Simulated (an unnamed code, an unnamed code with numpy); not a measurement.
# AlN under biaxial strain, [001] free, part 2 of 2

How do the gap, the valleys and the masses of AlN change in a film strained to its substrate, grown along [001]? The cell was relaxed beforehand at this level; its volume lies 2.4 % under that of the starting entry.

unnamed code; DFT r2SCAN, scalar-relativistic, plane waves, PAW; PAW set soft_1.

So far, gap on the ground-state mesh (eV): step 2 (tight relaxation) 5.52; step 8 (band edges, strain +0.5 %) 5.39; step 10 (band edges, strain -1 %) 5.51; step 12 (band edges, strain +1 %) 5.25; step 14 (band edges, strain -1.5 %) 5.51.

**15. Cell, strain +1.5 %**

The cell differs from the one that the last finished run ended in (a 2.850 → 2.860 Å, b 2.850 → 2.860 Å, c 2.811 → 2.897 Å, α 60.4 → 59.6°, β 60.4 → 59.6°, γ 59.1 → 60.9°).

Contents of input.yaml:

```yaml
crystal:
  lattice:
    - [0.0, 2.0485627084, 1.9959488487]
    - [2.0485627084, 0.0, 1.9959488487]
    - [2.0485627084, 2.0485627084, 0.0]
  atoms:
    - { symbol: Al, position: [0.5, 0.5, 0.5] }
    - { symbol: "N", position: [0.0, 0.0, 0.0] }
kpoints:
  mp_grid: { grid: [8, 8, 8] }
hamiltonian:
  xc: r2scan
  pseudopotentials: { kind: paw, paw: { folder: soft_1 } }
scf:
  occupations: { method: gaussian, width: 0.02 }
output:
  forces: true
  stress: true
  eigenvalues: true
basis:
  ecutwfc: 600.0
```

Run with:

```sh
> dft run input.yaml --threads 4 --pin off --max-ram 9216MiB --backend cpu --events-out ev --progress --plain --runs-dir out
```

Run time: 0.78 s. Hardware: 4 threads of Arm Neoverse V1, shared host; peak memory 0.32 GiB.

With a free strain of -1.11 %, built into this cell, the stress on the free axis is gone.

**16. Band edges, strain +1.5 %**

input.yaml, the sections that differ from step 15:

```yaml
scf:
  occupations: { method: gaussian, width: 0.01 }
  n_extra_bands: 8
output:
  eigenvalues: true
  eigenstates:
    kpoints:
      - [0.0, 0.5, 0.5]
      - [0.0, 0.502608311, 0.502608311]
      - [0.002608311, 0.5, 0.502608311]
      - [0.002541321, 0.502541321, 0.5]
      - [0.001844354, 0.501844354, 0.503688709]
      - [-0.001844354, 0.501844354, 0.5]
      - [0.001796985, 0.50364134, 0.501844354]
      - [-0.001796985, 0.500047369, 0.501844354]
      [... 151 more points cut here ...]
checkpoint:
  read: start.run
  write: ck
  compress: false
  write_wavefunctions: false
  write_every: 100000
# crystal, kpoints, hamiltonian, basis: as in step 15
```

Run time: 1.2 s. Hardware: 4 threads; peak memory 0.3 GiB; 3.9 s of CPU time.

Principal masses from central differences at 0.008 and 0.03 1/Å; none where several bands meet, where no mass tensor could be fitted or where the gap at the point is too small for a parabola. Band extrema:

```
      band  point   k1   k2   k3  valleys in the zone  degeneracy  E - E_VBM (eV)  direct gap there (eV)  m1 (m_e)  m2 (m_e)  m3 (m_e)  DOS mass of one valley (m_e)  conductivity mass (m_e)  non-parabolicity (1/eV)
conduction      X    0  0.5  0.5                    2           1           5.359                   8.04      0.33     0.337     0.581                         0.401                    0.389                        -
conduction      X  0.5  0.5    0                    1           1           5.127                  8.177     0.341     0.341     0.542                         0.398                    0.389                        -
   valence      Γ    0    0    0                    1           2               0                  6.181         -         -         -                             -                        -                        -
```

The gap is 5.127 eV, -398 meV against the first member of the series.

**17. Cell, strain -2 %**

The cell differs from the one that the last finished run ended in (a 2.860 → 2.850 Å, b 2.860 → 2.850 Å, c 2.897 → 2.797 Å, α 59.6 → 60.6°, β 59.6 → 60.6°, γ 60.9 → 58.8°).

input.yaml, the sections that differ from step 16:

```yaml
crystal:
  lattice:
    - [0.0, 1.977922615, 2.0513433264]
    - [1.977922615, 0.0, 2.0513433264]
    - [1.977922615, 1.977922615, 0.0]
  atoms:
    - { symbol: Al, position: [0.5, 0.5, 0.5] }
    - { symbol: "N", position: [0.0, 0.0, 0.0] }
scf:
  occupations: { method: gaussian, width: 0.02 }
output:
  forces: true
  stress: true
  eigenvalues: true
# kpoints, hamiltonian, basis: as in step 16
# checkpoint: removed
```

Elapsed: 0.78 s, on 4 threads; peak memory 0.32 GiB.

With a free strain of +1.64 %, built into this cell, the stress on the free axis is gone.

**18. Band edges, strain -2 %**

input.yaml, the sections that differ from step 17:

```yaml
scf:
  occupations: { method: gaussian, width: 0.01 }
  n_extra_bands: 8
output:
  eigenvalues: true
  eigenstates:
    kpoints:
      - [0.0, 0.5, 0.5]
      - [0.0, 0.502518369, 0.502518369]
      - [0.002518369, 0.5, 0.502518369]
      - [0.002611851, 0.502611851, 0.5]
      - [0.001780756, 0.501780756, 0.503561512]
      - [-0.001780756, 0.501780756, 0.5]
      - [0.001846858, 0.503627614, 0.501780756]
      - [-0.001846858, 0.499933898, 0.501780756]
      [... 151 more points cut here ...]
checkpoint:
  read: start.run
  write: ck
  compress: false
  write_wavefunctions: false
  write_every: 100000
# crystal, kpoints, hamiltonian, basis: as in step 17
```

The job ended after 1.2 s (4 threads; peak memory 0.3 GiB).

Principal masses from central differences at 0.008 and 0.03 1/Å; none where several bands meet, where no mass tensor could be fitted or where the gap at the point is too small for a parabola. Band extrema:

```
      band  point   k1   k2   k3  valleys in the zone  degeneracy  E - E_VBM (eV)  direct gap there (eV)  m1 (m_e)  m2 (m_e)  m3 (m_e)  DOS mass of one valley (m_e)  conductivity mass (m_e)  non-parabolicity (1/eV)
conduction      X    0  0.5  0.5                    2           1           5.505                  8.483     0.343     0.353     0.559                         0.408                    0.398                        -
conduction      X  0.5  0.5    0                    1           1            5.88                  8.823     0.341     0.341     0.613                         0.414                      0.4                        -
   valence      Γ    0    0    0                    1           1               0                  6.708     0.309     0.911     0.911                         0.635                    0.553                        -
```

The gap is 5.505 eV, -19 meV against the first member of the series.

**19. Cell, strain +2 %**

The cell differs from the one that the last finished run ended in (a 2.850 → 2.863 Å, b 2.850 → 2.863 Å, c 2.797 → 2.911 Å, α 60.6 → 59.4°, β 60.6 → 59.4°, γ 58.8 → 61.1°).

input.yaml, the sections that differ from step 18:

```yaml
crystal:
  lattice:
    - [0.0, 2.0586541504, 1.9889520134]
    - [2.0586541504, 0.0, 1.9889520134]
    - [2.0586541504, 2.0586541504, 0.0]
  atoms:
    - { symbol: Al, position: [0.5, 0.5, 0.5] }
    - { symbol: "N", position: [0.0, 0.0, 0.0] }
scf:
  occupations: { method: gaussian, width: 0.02 }
output:
  forces: true
  stress: true
  eigenvalues: true
# kpoints, hamiltonian, basis: as in step 18
# checkpoint: removed
```

The job ended after 0.78 s (4 threads; peak memory 0.32 GiB; 2.4 s of CPU time).

With a free strain of -1.45 %, built into this cell, the stress on the free axis is gone.

**20. Band edges, strain +2 %**

input.yaml, the sections that differ from step 19:

```yaml
scf:
  occupations: { method: gaussian, width: 0.01 }
  n_extra_bands: 8
output:
  eigenvalues: true
  eigenstates:
    kpoints:
      - [0.0, 0.5, 0.5]
      - [0.0, 0.50262116, 0.50262116]
      - [0.00262116, 0.5, 0.50262116]
      - [0.002532412, 0.502532412, 0.5]
      - [0.00185344, 0.50185344, 0.50370688]
      - [-0.00185344, 0.50185344, 0.5]
      - [0.001790686, 0.503644126, 0.50185344]
      - [-0.001790686, 0.500062754, 0.50185344]
      [... 151 more points cut here ...]
checkpoint:
  read: start.run
  write: ck
  compress: false
  write_wavefunctions: false
  write_every: 100000
# crystal, kpoints, hamiltonian, basis: as in step 19
```

The job ended after 1.2 s (4 threads; peak memory 0.3 GiB).

Principal masses from central differences at 0.008 and 0.03 1/Å; none where several bands meet, where no mass tensor could be fitted or where the gap at the point is too small for a parabola. Band extrema:

```
      band  point   k1   k2   k3  valleys in the zone  degeneracy  E - E_VBM (eV)  direct gap there (eV)  m1 (m_e)  m2 (m_e)  m3 (m_e)  DOS mass of one valley (m_e)  conductivity mass (m_e)  non-parabolicity (1/eV)
conduction      X    0  0.5  0.5                    2           1           5.305                  7.915     0.327     0.337     0.585                         0.401                    0.388                        -
conduction      X  0.5  0.5    0                    1           1           5.004                  8.101     0.342     0.342     0.532                         0.397                    0.389                        -
   valence      Γ    0    0    0                    1           2               0                  6.058         -         -         -                             -                        -                        -
```

The gap is 5.004 eV, -520 meV against the first member of the series.

**21. The series**

This step: DFT r2SCAN, scalar-relativistic, plane waves, PAW; PAW set soft_1 (unnamed code with numpy post-processing).

In-plane strain imposed, axis 001 free. Series, by row:

```
imposed strain  strain of the first free axis  strain of the second free axis  pressure (GPa)  volume (Å³/atom)  gap (eV)  VBM              CBM  electron conductivity mass (m_e)  hole conductivity mass (m_e)  next valence level below the top (eV)  next conduction valley above the bottom (eV)
         -0.02                        0.01638                               -            7.69             8.025     5.505    Γ    X (0,0.5,0.5)                             0.398                         0.553                                      -                                        0.3749
        -0.015                        0.01204                               -             5.6             8.073     5.507    Γ    X (0,0.5,0.5)                             0.397                         0.558                                      -                                        0.2734
         -0.01                        0.00792                               -            3.61             8.122      5.51    Γ    X (0,0.5,0.5)                             0.395                         0.563                                      -                                        0.1777
        -0.005                         0.0039                               -            1.74             8.171     5.516    Γ    X (0,0.5,0.5)                             0.394                             -                                 0.0649                                        0.0865
             0                              0                               -           -0.01             8.221     5.524    Γ  X (0,-0.5,-0.5)                             0.403                          1.03                                      -                                             -
         0.005                       -0.00381                               -           -1.65             8.272     5.386    Γ    X (0.5,0.5,0)                             0.391                          1.14                                 0.0662                                        0.0822
          0.01                       -0.00746                               -            -3.2             8.324     5.254    Γ    X (0.5,0.5,0)                              0.39                          1.09                                      -                                        0.1592
         0.015                       -0.01107                               -           -4.64             8.376     5.127    Γ    X (0.5,0.5,0)                             0.389                          1.05                                      -                                        0.2325
          0.02                       -0.01454                               -           -5.99             8.429     5.004    Γ    X (0.5,0.5,0)                             0.389                          1.02                                      -                                         0.301
```

**22. Outcome**

| Quantity | Value |
| --- | --- |
| strain -2 % | gap 5.505 eV, electron conductivity mass 0.398 mₑ |
| strain -1.5 % | gap 5.507 eV, electron conductivity mass 0.397 mₑ |
| strain -1 % | gap 5.510 eV, electron conductivity mass 0.395 mₑ |
| strain -0.5 % | gap 5.516 eV, electron conductivity mass 0.394 mₑ |
| strain +0 % | gap 5.524 eV, electron conductivity mass 0.403 mₑ |
| strain +0.5 % | gap 5.386 eV, electron conductivity mass 0.391 mₑ |
| strain +1 % | gap 5.254 eV, electron conductivity mass 0.39 mₑ |
| strain +1.5 % | gap 5.127 eV, electron conductivity mass 0.389 mₑ |
| strain +2 % | gap 5.004 eV, electron conductivity mass 0.389 mₑ |

Under compression the gap changes by -9 meV for each per cent of compression (line through 5 points, worst residual 2 meV). Under tension the gap changes by -260 meV for each per cent of tension (line through 5 points, worst residual 5 meV). At small strain the free axis responds with -0.77 times the imposed strain, which is −2C12/C11 in a cubic crystal. The strain splits the valence top: the next level lies 65 meV below it at -0.5 % and 66 meV below it at +0.5 %. Without spin–orbit coupling, spacings that are not well above its splitting, and the hole masses, are not those of the real crystal. The structure type is kept, and no dislocations or phase changes relieve the strain. Valleys keep the names that they have in the unstrained crystal. The electron mass in the table averages three directions; which valleys are lowest decides the masses in and across the plane. Masses in the series are curvatures where the edge is a single band and thermal averages where it is degenerate or crowded, so they are not all alike in kind. Semilocal functionals usually give gaps that are too small, and light masses that are too light along with them. Principal masses come from a fit over all directions and scatter against single directions by up to about 15 % where the bands are not parabolic. The PAW files were made for PBE, whichever functional acts on the valence electrons.

[Launcher and loader lines and one remark on files are left out of these logs.]

[Logs are printed without paths, hosts, clocks, repeated set-up lines and the standing remarks that a program may print on its own settings, such as how far it seeks lower states.]

[Hosts, paths, dates, database ids (printed as entryN), source tags and the programs' standing remarks are cut or masked in the printed files.]
